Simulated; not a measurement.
# The complex Li_Zn-H in ZnSe (F-43m) at charge 0

One charge state (0) of a complex in ZnSe (F-43m), run in a cell of 64 host atoms with 1 Li put on a site of the host and 1 H added.

Method: plane-wave PAW DFT, r2SCAN; relaxation and single points of a defect supercell.

This is a report of a sequence of runs, with most program output left out.

## Step 1: Starting point

The cell holds 65 atoms: 31 Zn, 32 Se, 1 Li and 1 H. Its edges and angles: a = 11.330 Å, b = 11.330 Å, c = 11.330 Å, α = 90.0°, β = 90.0°, γ = 90.0°. It derives from ZnSe (space group F-43m). Nearest the centre at fractional (0.500, 0.500, 0.500): Li57 at 0.00 Å, H65 at 0.96 Å, Se46 at 2.45 Å, Se8 at 2.45 Å, Se53 at 2.45 Å, Se31 at 2.45 Å, Zn19 at 4.01 Å, Zn27 at 4.01 Å.

Structure file:

```xyz
65
Lattice="11.3301 0.0000 0.0000 0.0000 0.0000 -11.3301 0.0000 11.3301 0.0000" Properties=species:S:1:pos:R:3 pbc="T T T"
Zn    0.0000    0.0000    0.0000
Zn    0.0000    2.8325   -2.8325
Zn    2.8325    2.8325    0.0000
Zn    2.8325    0.0000   -2.8325
Se    1.4163    4.2488   -1.4163
Se    1.4163    1.4163   -4.2488
Se    4.2488    1.4163   -1.4163
Se    4.2488    4.2488   -4.2488
Zn    0.0000    5.6651    0.0000
Zn    0.0000    8.4976   -2.8325
Zn    2.8325    8.4976    0.0000
Zn    2.8325    5.6651   -2.8325
Se    1.4163    9.9138   -1.4163
Se    1.4163    7.0813   -4.2488
Se    4.2488    7.0813   -1.4163
Se    4.2488    9.9138   -4.2488
Zn    0.0000    0.0000   -5.6651
Zn    0.0000    2.8325   -8.4976
Zn    2.8325    2.8325   -5.6651
Zn    2.8325    0.0000   -8.4976
Se    1.4163    4.2488   -7.0813
Se    1.4163    1.4163   -9.9138
Se    4.2488    1.4163   -7.0813
Se    4.2488    4.2488   -9.9138
Zn    0.0000    5.6651   -5.6651
Zn    0.0000    8.4976   -8.4976
Zn    2.8325    8.4976   -5.6651
Zn    2.8325    5.6651   -8.4976
Se    1.4163    9.9138   -7.0813
Se    1.4163    7.0813   -9.9138
Se    4.2488    7.0813   -7.0813
Se    4.2488    9.9138   -9.9138
Zn    5.6651    0.0000    0.0000
Zn    5.6651    2.8325   -2.8325
Zn    8.4976    2.8325    0.0000
Zn    8.4976    0.0000   -2.8325
Se    7.0813    4.2488   -1.4163
Se    7.0813    1.4163   -4.2488
Se    9.9138    1.4163   -1.4163
Se    9.9138    4.2488   -4.2488
Zn    5.6651    5.6651    0.0000
Zn    5.6651    8.4976   -2.8325
Zn    8.4976    8.4976    0.0000
Zn    8.4976    5.6651   -2.8325
Se    7.0813    9.9138   -1.4163
Se    7.0813    7.0813   -4.2488
Se    9.9138    7.0813   -1.4163
Se    9.9138    9.9138   -4.2488
Zn    5.6651    0.0000   -5.6651
Zn    5.6651    2.8325   -8.4976
Zn    8.4976    2.8325   -5.6651
Zn    8.4976    0.0000   -8.4976
Se    7.0813    4.2488   -7.0813
Se    7.0813    1.4163   -9.9138
Se    9.9138    1.4163   -7.0813
Se    9.9138    4.2488   -9.9138
Li    5.6651    5.6651   -5.6651
Zn    5.6651    8.4976   -8.4976
Zn    8.4976    8.4976   -5.6651
Zn    8.4976    5.6651   -8.4976
Se    7.0813    9.9138   -7.0813
Se    7.0813    7.0813   -9.9138
Se    9.9138    7.0813   -7.0813
Se    9.9138    9.9138   -9.9138
H     5.1081    5.1081   -5.1081
```

The host's dielectric constants go in as inputs: 7.35 for the electrons alone, 9.84 with the ions, computed on the host (DFPT, PBEsol, on the LDA cell), and a cell off the functional's own equilibrium shifts the ionic part.

The cell's shortest repeat is 11.3 Å.

## Step 2: Geometry, r2SCAN

Random displacements of about 0.05 Å break the site symmetry at the start, so that the relaxation can reach a distorted minimum if there is one. Forces are taken at the zone centre alone.

Contents of q0.relax_smeared/input.yaml:

```yaml
crystal:
  lattice:
    - [5.66505498, 0.0, 0.0]
    - [0.0, 0.0, -5.66505498]
    - [0.0, 5.66505498, 0.0]
  atoms:
    - { symbol: Zn, position: [0.0, 0.0, 0.0] }
    - { symbol: Zn, position: [0.0, 0.5, 0.5] }
    - { symbol: Zn, position: [0.5, 0.0, 0.5] }
    - { symbol: Zn, position: [0.5, 0.5, 0.0] }
    - { symbol: Se, position: [0.25, 0.25, 0.75] }
    - { symbol: Se, position: [0.25, 0.75, 0.25] }
    - { symbol: Se, position: [0.75, 0.25, 0.25] }
    - { symbol: Se, position: [0.75, 0.75, 0.75] }
  supercell: [2, 2, 2]
  defects:
    - { substitution: { at: 56, symbol: Li } }
    - { interstitial: { symbol: H, position: [0.450841, 0.450841, 0.450841] } }
basis:
  ecutwfc: 500
  xc_grid: 2
hamiltonian:
  xc: r2scan
kpoints:
  mp_grid: { grid: [1, 1, 1] }
scf:
  occupations: { method: fermi_dirac, width: 0.01 }
  max_iter: 100
output:
  forces: true
  charged_corrections:
    epsilon: 7.35
    static_epsilon: 9.84
    defect_position: [0.5, 0.5, 0.5]
relax:
  f_tol: 0.01
  max_steps: 80
  random_displacement: { amplitude: 0.05, seed: 9985 }
checkpoint:
  write: "../q0.relax_smeared.run"
  compress: false
  write_wavefunctions: true
  write_every: 100000
```

On the command line:

```bash
$ dft run input.yaml --threads 8 --pin off --max-ram 14131MiB --backend cpu --events-out ev --progress --plain --runs-dir out
```

It took 3.8 min on 8 threads of Arm Neoverse V1, shared host; peak memory 3.6 GiB.

Step by step:

| step | energy less that of the first step (eV) | largest force component (eV/Å) |
| --- | --- | --- |
| 1 | 0.0000 | 7.5066 |
| 2 | -2.3819 | 3.7752 |
| 3 | -3.5870 | 1.1847 |
| 4 | -3.9270 | 0.3733 |
| 5 | -4.0149 | 0.2393 |
| 6 | -4.0505 | 0.0921 |
| 7 | -4.0660 | 0.1056 |
| 8 | -4.0750 | 0.0365 |
| 9 | -4.0796 | 0.0201 |
| 10 | -4.0800 | 0.0084 |
| 11 | -4.0801 | 0.0060 |

The atoms that moved most (Å, from the sites as typed, ahead of the random displacement, the mean shift of all atoms taken out):

```
atom      dx      dy      dz  length
Li57   0.576   0.576  -0.576   0.998
 H65  -0.193  -0.191   0.194   0.334
 Se8  -0.177  -0.177   0.178   0.307
Zn19  -0.084  -0.085  -0.090   0.150
Zn34   0.090  -0.085   0.084   0.149
Zn12  -0.084   0.091   0.084   0.149
Se31  -0.062   0.024  -0.024   0.070
Se46   0.024   0.024   0.061   0.070
```

The largest force component ends at 0.0060 eV/Å, within the tolerance of 0.01 eV/Å. The energy fell by 4.08 eV, counted from the randomly displaced start.

The atoms nearest to the centre after the run:

```csv
atom,distance (Å)
Li57,0.994
H65,1.302
Se46,2.514
Se31,2.514
Se53,2.517
Se8,2.764
Zn58,4.011
Zn59,4.011
Zn42,4.013
Zn60,4.014
Zn27,4.014
Zn44,4.015
Zn28,4.015
Zn51,4.017
Zn50,4.017
```

Neighbours of the added atoms: H65: Se8 1.46, Li57 2.30, Zn12 3.18 Å.

## Step 3: Single point

The relaxed structure is kept and the sampling changed to a 2×2×2 shifted mesh. This run also reports how far each state near the gap is spread.

The sampling is now a 2×2×2 shifted mesh.

Contents of q0.point/input.yaml:

```yaml
crystal:
  checkpoint: "../q0.relax_smeared.run"
  host: checkpoint
basis:
  ecutwfc: 500
  xc_grid: 2
hamiltonian:
  xc: r2scan
kpoints:
  mp_grid: { grid: [2, 2, 2], shift: [0.5, 0.5, 0.5] }
scf:
  occupations: { method: fermi_dirac, width: 0.01 }
  max_iter: 100
output:
  forces: true
  eigenvalues: true
  charged_corrections:
    epsilon: 7.35
    static_epsilon: 9.84
    defect_position: [0.5, 0.5, 0.5]
  eigenstates: { localisation: true }
  populations: true
  band_densities: [{ bands: [v1, v1] }, { bands: [c1, c1] }]
  write_density: true
  write_potential: true
  volumetric_format: npy
  elf: true
checkpoint:
  read: "../q0.relax_smeared.run"
  write: "../q0.point.run"
  compress: false
  write_wavefunctions: false
  write_every: 100000
```

Wall time 5 min (8 threads); peak memory 9.6 GiB.

Under r2SCAN at a 2×2×2 shifted mesh the largest force component on this structure is 0.06 eV/Å.

From eigenstates.tsv, first k-point; energies on the run's zero. The participation number counts the atoms that a state is spread over, of 65; bands count from 0.

```
spin  band  energy (eV)  occupation  participation  largest share on  share
both   438        5.723        2.00           39.0              Se53   0.07
both   439        5.879        2.00           43.8              Se32   0.03
both   440        5.891        2.00           37.9              Se31   0.07
both   441        5.891        2.00           37.9              Se53   0.07
both   442        6.256        2.00           46.9              Se31   0.04
both   443        6.256        2.00           46.9              Se53   0.04
both   444        9.220        0.00           58.1              Zn12   0.03
both   445        9.566        0.00           56.0               Zn2   0.03
both   446       10.008        0.00           53.8              Li57   0.03
both   447       10.119        0.00           55.2              Zn12   0.03
both   448       10.120        0.00           55.2              Zn34   0.04
```

Under r2SCAN at the first k-point of a 2×2×2 shifted mesh, the highest filled state is spread over 47 of 65 atoms, and the lowest empty one, 2.96 eV above it, is spread over 58 of 65 atoms.

Löwdin populations of the atoms near the centre, and their excess over far atoms of the same element, which can also hold differences between inequivalent host sites (the log counts sites from 0):

```csv
atom,distance from the centre (Å),electrons,excess
Li57,0.99,2.378,-
H65,1.30,0.906,-
Se46,2.51,17.109,0.023
Se31,2.51,17.109,0.023
Se53,2.52,17.109,0.023
Se8,2.76,16.592,-0.494
Zn58,4.01,10.732,0.005
Zn59,4.01,10.732,0.005
```

Smooth density of the highest filled band in the ac plane at fractional y = 0.500, through the centre, with atoms of Zn within 0.45 Å of it.

Ten even steps from '_' (0.00 × 1e-2 Å⁻³) to '@' (2.35 × 1e-2 Å⁻³), each cell a mean:
```
==..__________________________::--..__________________________::
________________________________________________________________
________________________________________________________________
________________________________________________________________
________________________________________________________________
______________++@@::__________________________++%%::____________
______________::==..__________________________--==..____________
________________________________________________________________
________________________________________________________________
____________________________________....________________________
________________________________________________________________
##..__________________________________________________________==
--..__________________________________________________________::
________________________________________________________________
________________________________________________________________
________________________________________________________________
________________________________________________________________
______________----____________________________++@@::____________
______________::--____________________________::==..____________
________________________________________________________________
________________________________________________________________
________________________________________________________________
________________________________________________________________
%%..__________________________==**..__________________________++
```
Columns run along a (11.3 Å), rows up along c (11.3 Å). Atoms in or near the plane, at fractional coordinates: Zn at (0.00, 0.00), Zn at (0.24, 0.24), Zn at (0.00, 0.50), Zn at (0.25, 0.75), Zn at (0.50, 0.00), Zn at (0.75, 0.25), Zn at (0.75, 0.75).

Smooth density of the lowest empty band in the ac plane at fractional y = 0.500, through the centre, with atoms of Zn within 0.45 Å of it.

Values in units of 1e-3 Å⁻³, 13 rows by 16 columns, each cell a mean:
```
1.2 1.2 0.4 0.4 0.4 0.5 1.8 3.0 2.6 2.8 0.8 0.5 0.4 0.4 0.9 1.3
0.8 0.5 0.6 1.0 1.0 0.5 0.6 1.4 1.5 0.7 0.5 1.0 1.3 0.7 0.4 0.7
0.4 0.6 1.6 2.2 1.7 1.5 0.5 0.4 0.4 0.5 1.3 2.3 2.2 2.2 0.7 0.4
0.5 0.7 1.9 1.9 1.1 2.0 0.7 0.4 0.4 0.7 2.1 2.1 1.2 2.2 0.7 0.5
1.3 0.8 0.7 1.5 1.8 1.0 0.4 0.3 0.3 0.6 1.1 2.0 1.8 0.7 0.5 1.0
3.7 2.4 0.7 0.5 0.5 0.4 0.3 0.3 0.2 0.3 0.5 0.6 0.5 0.5 1.4 3.4
0.8 3.5 1.0 0.5 0.4 0.4 0.4 0.5 0.3 0.2 0.3 0.4 0.4 0.6 2.5 2.0
3.0 1.4 0.5 0.6 0.7 0.5 0.4 0.5 0.4 0.3 0.4 0.5 0.5 0.5 1.1 2.6
0.6 0.4 0.8 2.5 3.1 1.7 0.6 0.4 0.4 0.5 1.0 1.9 1.8 0.9 0.4 0.6
0.4 0.6 2.5 2.0 1.6 3.3 1.0 0.4 0.4 0.6 1.9 1.6 0.5 2.1 0.7 0.3
0.4 0.6 1.7 2.7 3.2 1.8 0.5 0.5 0.6 0.5 1.1 2.4 2.4 1.7 0.5 0.4
1.1 0.6 0.6 1.1 1.0 0.4 0.6 2.0 2.5 1.2 0.7 0.9 1.0 0.6 0.5 0.9
0.8 1.4 0.5 0.4 0.4 0.5 2.1 2.8 1.8 3.5 1.1 0.6 0.4 0.4 1.0 1.2
```
Columns run along a (11.3 Å), rows up along c (11.3 Å). Atoms in or near the plane, at fractional coordinates: Zn at (0.00, 0.00), Zn at (0.24, 0.24), Zn at (0.00, 0.50), Zn at (0.25, 0.75), Zn at (0.50, 0.00), Zn at (0.75, 0.25), Zn at (0.75, 0.75).

ELF in the ac plane at fractional y = 0.500, through the centre, with atoms of Zn within 0.45 Å of it. It is the smooth field of the valence electrons, not physical close to the nuclei.

Ten even steps from '0' (0.00) to '9' (0.64), each cell a mean:
```
01222100001222100022210000122210
22356421013564222235642001355422
23578742135787422368874213578742
12577632224776311257863222477631
01244321122443100124432112244310
00012210002221000001221000222100
00123210012221000012222001222100
01356422223565210146642222356420
13688742236898510269974223688742
23577631126899610025874112578632
12244310013565300221442001244321
00222100000111100000110000012210
01222100000024420012210000122210
22356421001259831268752001356422
23578742123456510389974213578742
12577642224443100378863222477641
00234321122331000134432112234310
00012210012210000001221000222100
00122210012221000012222000222100
01355322223564210135642222356420
13578642235787421358874223588742
22477631125776322257764112577632
12244310012443211224431001244321
00222100000122100022210000012210
```
Columns run along a (11.3 Å), rows up along c (11.3 Å). Atoms in or near the plane, at fractional coordinates: Zn at (0.00, 0.00), Zn at (0.24, 0.24), Zn at (0.00, 0.50), Zn at (0.25, 0.75), Zn at (0.50, 0.00), Zn at (0.75, 0.25), Zn at (0.75, 0.75).

## Step 4: A twin run

The first relaxation is repeated from another random start, with a change in its input.

Contents of q0.try0/input.yaml:

```yaml
crystal:
  lattice:
    - [11.33010997, 0.0, 0.0]
    - [0.0, 0.0, -11.33010997]
    - [0.0, 11.33010997, 0.0]
  atoms:
    - { symbol: Zn, position: [0.0, 0.0, 0.0] }
    - { symbol: Zn, position: [0.0, 0.25, 0.25] }
[... 5 atom lines left out ...]
    - { symbol: Se, position: [0.375, 0.375, 0.375] }
[... 10 atom lines left out ...]
    - { symbol: Zn, position: [0.25, 0.5, 0.25] }
[... 7 atom lines left out ...]
    - { symbol: Zn, position: [0.25, 0.5, 0.75] }
[... 3 atom lines left out ...]
    - { symbol: Se, position: [0.375, 0.625, 0.625] }
[... 10 atom lines left out ...]
    - { symbol: Zn, position: [0.5, 0.25, 0.75] }
[... 1 atom line left out ...]
    - { symbol: Zn, position: [0.75, 0.25, 0.5] }
[... 1 atom line left out ...]
    - { symbol: Se, position: [0.625, 0.375, 0.625] }
[... 3 atom lines left out ...]
    - { symbol: Zn, position: [0.5, 0.75, 0.25] }
    - { symbol: Zn, position: [0.75, 0.5, 0.25] }
[... 1 atom line left out ...]
    - { symbol: Se, position: [0.625, 0.625, 0.375] }
[... 3 atom lines left out ...]
    - { symbol: Li, position: [0.5, 0.5, 0.5] }
[... 7 atom lines left out ...]
    - { symbol: H, position: [0.450841, 0.450841, 0.450841] }
  host:
    repeats: [2, 2, 2]
    atoms:
      - { symbol: Zn, position: [0.0, 0.0, 0.0] }
      - { symbol: Zn, position: [0.0, 0.5, 0.5] }
      # ... 6 more atoms of the perfect host
basis:
  ecutwfc: 500
  xc_grid: 2
hamiltonian:
  xc: r2scan
kpoints:
  mp_grid: { grid: [1, 1, 1] }
scf:
  occupations: { method: fermi_dirac, width: 0.01 }
  max_iter: 100
output:
  forces: true
  charged_corrections:
    epsilon: 7.35
    static_epsilon: 9.84
    defect_position: [0.5, 0.5, 0.5]
relax:
  f_tol: 0.01
  max_steps: 40
  random_displacement: { amplitude: 0.05, seed: 10085 }
  constraints:
    - { sites: [0, 1, 2, 3, 4, 5, 6, 8, 9, 10, 11, 12, 13, 14, 15, 16, 17, 18, 19, 20, 21, 22, 23, 24, 25, 26, 27, 28, 29, 31, 32, 33, 34, 35, 36, 37, 38, 39, 40, 41, 42, 43, 44, 46, 47, 48, 49, 50, 51, 53, 54, 55, 57, 58, 59, 60, 61, 62, 63], fix: xyz }
```

Elapsed: 3.3 min, on 8 threads; peak memory 3.3 GiB; 24 min of CPU time.

The run converged with other settings, drawn as a test and not checked for convergence; the results below rest on the first set.

What was changed: neighbours alone relax (within 3.6 A).

Its energy stands 0.210 eV above that of the sound run.

From the caveats of place-levels on the r2SCAN run of this state at a 2×2×2 shifted mesh, each cut to its opening words:

- charge 0: its displacements don't fall off away from the defect: farther atoms stand 0.011 Å off the host's places

## Step 5: What came out

* charge: 0
* total moment: none, the run has no spin polarisation
* energy gained in the first finished relaxation of this state as set up: 4.08 eV, from the start as set up
* largest displacement from the places given at the start: 1.00 Å
* atoms nearest to the centre: Li 0.99, H 1.30, Se 2.51, Se 2.51, Se 2.52, Se 2.76 Å
* highest filled state at the first k-point: spread over 47 of 65 atoms
* lowest empty state at the first k-point: 2.96 eV above it, spread over 58 of 65 atoms

At charge 0 the cell relaxes by 4.08 eV from its start (a figure that depends in part on that start) in its first finished relaxation; after the last one (r2SCAN) atoms stand up to 1.00 Å from the places given at the start; at the first k-point the highest filled state is spread over 47 of 65 atoms and the lowest empty one lies 2.96 eV above it. place-levels (r2SCAN) holds charge 0 at 0 μB. The energy fell by 4.080 eV from the randomly displaced start; against the sites as typed, Li57 ends farthest off, by 1.00 Å, once the mean shift is taken out. Keep in mind: r2SCAN makes the gap too small and tends to spread out bound carriers.

[Logs are printed without paths, hosts, clocks, repeated set-up lines and the standing remarks that a program may print on its own settings, such as how far it seeks lower states.]

[Hosts, paths, dates, database ids (printed as entryN), source tags and the programs' standing remarks are cut or masked in the printed files.]

[A defect's name tells the site on which it was built; relaxed atoms can leave that site.]

[For some hosts the program warned that the k-mesh of the response run may be too coarse for force constants and the static dielectric constant; such warnings are not shown here.]
